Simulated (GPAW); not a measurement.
# Magnetic state of TiClO from several starts, part 2 of 2

Aim: find out whether TiClO carries moments, and which collinear order costs least.

GPAW 26.7.0; PBE with U = 3 eV on Ti d; plane waves with GPAW's PAW setups, scalar-relativistic.

So far, largest spin moment in the augmentation sphere (μB): step 2 (run 1 (ferro ++)) 0.832; step 3 (start 2: antiferro +-) 0.830.

The database entry behind the starting cell differs from later determinations by our own check (old inner coordinates), so it need not match the best structure at ambient conditions.

## Step 4: Start 3: antiferro q=(0,1/2,0) +-+-

Another pattern of signs weighs the neighbour shells otherwise.

The cell is doubled to 12 atoms to hold this order. Its mesh is chosen so that both cells sample the same points.

File order3.py:

```python
import json
import numpy as np
from ase import Atoms
from ase.parallel import paropen, parprint
from gpaw import GPAW

atoms = Atoms(['Ti', 'Ti', 'Ti', 'Ti', 'Cl', 'Cl', 'Cl', 'Cl', 'O', 'O', 'O', 'O'],
    cell=[[3.38, 0.0, 0.0],
         [0.0, 7.58, 0.0],
         [0.0, 0.0, 8.03]],
    scaled_positions=[[0.0, 0.25, 0.122],
         [0.0, 0.75, 0.122],
         [0.5, 0.0, 0.878],
         [0.5, 0.5, 0.878],
         [0.5, 0.25, 0.32],
         [0.5, 0.75, 0.32],
         [0.0, 0.0, 0.68],
         [0.0, 0.5, 0.68],
         [0.5, 0.25, 0.935],
         [0.5, 0.75, 0.935],
         [0.0, 0.0, 0.065],
         [0.0, 0.5, 0.065]],
    pbc=True,
    magmoms=[1.0, -1.0, 1.0, -1.0, 0.0, 0.0, 0.0, 0.0, 0.0, 0.0, 0.0, 0.0])
atoms.calc = GPAW(mode={'name': 'pw', 'ecut': 700},
    xc='PBE',
    kpts={'size': (8, 3, 4), 'gamma': True},
    occupations={'name': 'fermi-dirac', 'width': 0.05},
    convergence={'density': 1e-05, 'energy': 1e-05},
    maxiter=200,
    setups={'Ti': ':d,3.0'},
    symmetry={'tolerance': 1e-4},
    txt='order3.txt')
e = atoms.get_potential_energy(force_consistent=True)
res = {'free_energy': e, 'energy_sigma0': atoms.get_potential_energy(), 'fermi_energy': atoms.calc.get_fermi_level()}
res['moments'] = atoms.get_magnetic_moments().tolist()
res['total'] = atoms.get_magnetic_moment()
parprint('site moments (muB):', np.round(res['moments'], 3))
parprint(f"total moment: {res['total']:.3f} muB")
parprint(f'free energy: {e:.6f} eV')
atoms.calc.write('order3.gpw')
with paropen('results.json', 'w') as f:
    json.dump(res, f)
```

Command:

```sh
> OMP_NUM_THREADS=1 mpirun -n 4 gpaw python order3.py > order3.log
```

Numbers of over 12 decimals in the logs are rounded to 6 here.

Log:

```text
site moments (muB): [ 0.832 -0.832  0.832 -0.832  0.003 -0.003  0.003 -0.003  0.007 -0.007
  0.007 -0.007]
total moment: -0.000 muB
free energy: -76.539629 eV

--- order3.txt ---
Input parameters:
  mode=PW(ecut=700),
  convergence={'density': 1e-05, 'energy': 1e-05},
  kpts=MonkhorstPack(size=(8, 3, 4), gamma=True),
  maxiter=200,
  occupations=Occupations(name='fermi-dirac', width=0.05),
  setups={'Ti': ':d,3.0'},
[...]
|         57 |         8.309 |     0.000 |         8.309 |     0.000 |
|        ... |               |           |               |           |
|         63 |         9.227 |     0.000 |         9.227 |     0.000 |

Gap: 2.796 eV
Transition (v -> c):
  (s=0, k=25, n=49, [0.38, 0.33, 0.00]) -> (s=1, k=9, n=50, [0.12, 0.00, 0.50])
Direct/indirect transitions are different
Direct gap: 2.940 eV
Transition at: (s=0->1, k=16, n=49, [0.25, 0.00, 0.50])

[key lines of the parts left out:]
Free energy:     -76.539629
Converged in 20 steps
dipole moment: (-65.768014, -73.746315, -0.000010)  # |e|*Ang
Fermi level: 5.562
```

It took 11 min on 4 MPI ranks of Intel Xeon Platinum 8259CL at 2.50GHz (Skylake/Cascade Lake), shared host; peak memory 2 GiB; 44 min of CPU time.

Spin moment in the augmentation sphere by atom:

| atom | spin moment in the augmentation sphere (μB) |
| --- | --- |
| Ti1 | 0.832 |
| Ti2 | -0.832 |
| Ti3 | 0.832 |
| Ti4 | -0.832 |
| Cl5 | 0.003 |
| Cl6 | -0.003 |
| Cl7 | 0.003 |
| Cl8 | -0.003 |
| O9 | 0.007 |
| O10 | -0.007 |
| O11 | 0.007 |
| O12 | -0.007 |

Read from the output:

```yaml
magnetization: 0 μB
final_state: antiferromagnetic
```

It lies 0.238 meV a seeded atom over the first start, and its largest moment is 0.832 μB against 0.832 μB.

## Step 5: Run 4 (antiferro q=(1/2,0,0) +-+-)

An opposed order shows whether the pairs that it reverses prefer unlike signs.

This order needs a doubled cell of 12 atoms. Its mesh is chosen so that both cells sample the same points.

File order4.py:

```python
import json
import numpy as np
from ase import Atoms
from ase.parallel import paropen, parprint
from gpaw import GPAW

atoms = Atoms(['Ti', 'Ti', 'Ti', 'Ti', 'Cl', 'Cl', 'Cl', 'Cl', 'O', 'O', 'O', 'O'],
    cell=[[6.76, 0.0, 0.0],
         [0.0, 3.79, 0.0],
         [0.0, 0.0, 8.03]],
    scaled_positions=[[0.0, 0.5, 0.122],
         [0.5, 0.5, 0.122],
         [0.25, 0.0, 0.878],
         [0.75, 0.0, 0.878],
         [0.25, 0.5, 0.32],
         [0.75, 0.5, 0.32],
         [0.0, 0.0, 0.68],
         [0.5, 0.0, 0.68],
         [0.25, 0.5, 0.935],
         [0.75, 0.5, 0.935],
         [0.0, 0.0, 0.065],
         [0.5, 0.0, 0.065]],
    pbc=True,
    magmoms=[1.0, -1.0, 1.0, -1.0, 0.0, 0.0, 0.0, 0.0, 0.0, 0.0, 0.0, 0.0])
atoms.calc = GPAW(mode={'name': 'pw', 'ecut': 700},
    xc='PBE',
    kpts={'size': (4, 6, 4), 'gamma': True},
    occupations={'name': 'fermi-dirac', 'width': 0.05},
    convergence={'density': 1e-05, 'energy': 1e-05},
    maxiter=200,
    setups={'Ti': ':d,3.0'},
    symmetry={'tolerance': 1e-4},
    txt='order4.txt')
e = atoms.get_potential_energy(force_consistent=True)
res = {'free_energy': e, 'energy_sigma0': atoms.get_potential_energy(), 'fermi_energy': atoms.calc.get_fermi_level()}
res['moments'] = atoms.get_magnetic_moments().tolist()
res['total'] = atoms.get_magnetic_moment()
parprint('site moments (muB):', np.round(res['moments'], 3))
parprint(f"total moment: {res['total']:.3f} muB")
parprint(f'free energy: {e:.6f} eV')
atoms.calc.write('order4.gpw')
with paropen('results.json', 'w') as f:
    json.dump(res, f)
```

Command:

```sh
> OMP_NUM_THREADS=1 mpirun -n 4 gpaw python order4.py > order4.log
```

Log:

```text
site moments (muB): [ 0.809 -0.809  0.809 -0.809  0.    -0.     0.    -0.    -0.014  0.014
 -0.014  0.014]
total moment: 0.000 muB
free energy: -76.599870 eV

--- order4.txt ---
Input parameters:
  mode=PW(ecut=700),
  convergence={'density': 1e-05, 'energy': 1e-05},
  kpts=MonkhorstPack(size=(4, 6, 4), gamma=True),
  maxiter=200,
  occupations=Occupations(name='fermi-dirac', width=0.05),
  setups={'Ti': ':d,3.0'},
[...]
|         57 |         8.301 |     0.000 |         8.301 |     0.000 |
|        ... |               |           |               |           |
|         63 |         9.164 |     0.000 |         9.164 |     0.000 |

Gap: 2.631 eV
Transition (v -> c):
  (s=0, k=31, n=49, [0.50, 0.17, 0.00]) -> (s=1, k=30, n=50, [0.50, 0.00, 0.50])
Direct/indirect transitions are different
Direct gap: 2.664 eV
Transition at: (s=1, k=30, n=49, [0.50, 0.00, 0.50])

[key lines of the parts left out:]
Free energy:     -76.599870
Converged in 17 steps
dipole moment: (-65.774654, -73.753696, 0.000005)  # |e|*Ang
Fermi level: 5.427
```

Wall time 10 min (4 MPI ranks); peak memory 2.1 GiB; 41 min of CPU time.

Numbers from this step:

```
magnetization  : 0 μB
final state    : antiferromagnetic
largest moment : 0.8088 μB
```

It lies 14.8 meV a seeded atom under the first start, and its largest moment is 0.809 μB against 0.832 μB.

## Step 6: Start 5: no spin polarisation

This run holds no moments, which gives a state to set the others against.

File nospin.py:

```python
import json
import numpy as np
from ase import Atoms
from ase.parallel import paropen, parprint
from gpaw import GPAW

atoms = Atoms(['Ti', 'Ti', 'Cl', 'Cl', 'O', 'O'],
    cell=[[3.38, 0.0, 0.0],
         [0.0, 3.79, 0.0],
         [0.0, 0.0, 8.03]],
    scaled_positions=[[0.0, 0.5, 0.122],
         [0.5, 0.0, 0.878],
         [0.5, 0.5, 0.32],
         [0.0, 0.0, 0.68],
         [0.5, 0.5, 0.935],
         [0.0, 0.0, 0.065]],
    pbc=True)
atoms.calc = GPAW(mode={'name': 'pw', 'ecut': 700},
    xc='PBE',
    kpts={'size': (8, 6, 4), 'gamma': True},
    occupations={'name': 'fermi-dirac', 'width': 0.05},
    convergence={'density': 1e-05, 'energy': 1e-05},
    maxiter=200,
    setups={'Ti': ':d,3.0'},
    symmetry={'tolerance': 1e-4},
    txt='nospin.txt')
e = atoms.get_potential_energy(force_consistent=True)
res = {'free_energy': e, 'energy_sigma0': atoms.get_potential_energy(), 'fermi_energy': atoms.calc.get_fermi_level()}
parprint(f'free energy: {e:.6f} eV')
atoms.calc.write('nospin.gpw')
with paropen('results.json', 'w') as f:
    json.dump(res, f)
```

Command:

```sh
> OMP_NUM_THREADS=1 mpirun -n 4 gpaw python nospin.py > nospin.log
```

Log:

```text
free energy: -36.460409 eV

--- nospin.txt ---
Input parameters:
  mode=PW(ecut=700),
  convergence={'density': 1e-05, 'energy': 1e-05},
  kpts=MonkhorstPack(size=(8, 6, 4), gamma=True),
  maxiter=200,
  occupations=Occupations(name='fermi-dirac', width=0.05),
  setups={'Ti': ':d,3.0'},
  symmetry=Symmetry(tolerance=0.0001),
  xc=XC(name='PBE')

Diagonalizing LCAO Hamiltonian
Converting LCAO to pw mode
   .-------.
[...]
|          0 |       -53.139 |     2.000 |
|        ... |               |           |
|         18 |         1.234 |     2.000 |
|         19 |         1.512 |     2.000 |
|         20 |         1.620 |     2.000 |
|         21 |         1.695 |     2.000 |
[...]
|         30 |         8.499 |     0.000 |
|         31 |         8.541 |     0.000 |
|         32 |         8.782 |     0.000 |
|         33 |         8.896 |     0.000 |

No gap
No difference between direct/indirect transitions

[key lines of the parts left out:]
Free energy:     -36.460409
Converged in 15 steps
dipole moment: (-32.938360, -36.933840, -0.000005)  # |e|*Ang
Fermi level: 5.985
```

It took 2.1 min on 4 MPI ranks; peak memory 1 GiB; 8.5 min of CPU time.

Read from the output:

```
final state : non-magnetic (no spin polarisation)
```

It lies 905 meV a seeded atom over the first start.

## Step 7: Ranking

These are free energies at a smearing of 0.05 eV, so its entropy term is in the differences. They are divided by the number of seeded atoms, so that cells of unlike size compare. Wavevectors q in the names are fractions of the reciprocal vectors of the first run's cell.

Orders:

| start | final state | typed order kept | energy over the lowest (meV a seeded atom) | largest site moment (μB) | net moment (μB a primitive cell) | mesh matched | CPU time (s) |
| --- | --- | --- | --- | --- | --- | --- | --- |
| ferro ++ | ferromagnetic | yes | 14.82 | 0.8319 | 2 | yes | 1042 |
| antiferro +- | antiferromagnetic | yes | 15.06 | 0.83 | 0 | yes | 958.1 |
| antiferro q=(0,1/2,0) +-+- | antiferromagnetic | yes | 15.06 | 0.8322 | 0 | yes | 2628 |
| antiferro q=(1/2,0,0) +-+- | antiferromagnetic | yes | 0 | 0.8088 | 0 | yes | 2430 |
| no spin polarisation | non-magnetic | - | 919.8 | 0 | 0 | yes | 508.9 |

## Step 8: Results

```yaml
lowest_state_found: antiferromagnetic (typed antiferro q=(1/2,0,0) +-+-)
largest_site_moment: 0.809 μB
next_state: ferromagnetic, 14.8 meV a seeded atom higher
run_without_spin_seeds_over_the_lowest: 920 meV a seeded atom
```

In words: The lowest state found is antiferromagnetic, reached from the start antiferro q=(1/2,0,0) +-+-, with moments up to 0.809 μB. The next state costs 15 meV a seeded atom. Under a U a spinless open shell is left with part-filled orbitals, which the U penalises, so its energy is no clean measure of what the moments gain. Only 5 starts are shown; other collinear patterns, canted and longer-period orders are not. Under a U a part-filled d shell can order its orbitals; no such lower state was searched for, and the cell's symmetry can forbid it.

[Logs and program files are shortened in this print: banners, set-up blocks, solver, clock and traceback lines can be left out without a mark of their own.]

[Logs are printed without paths, hosts, clocks, repeated set-up lines and the standing remarks that a program may print on its own settings, such as how far it seeks lower states.]

[Hosts, paths, dates, database ids (printed as entryN), source tags and the programs' standing remarks are cut or masked in the printed files.]

[Where a cell is said to come from a database of computed structures, the database is the Materials Project.]
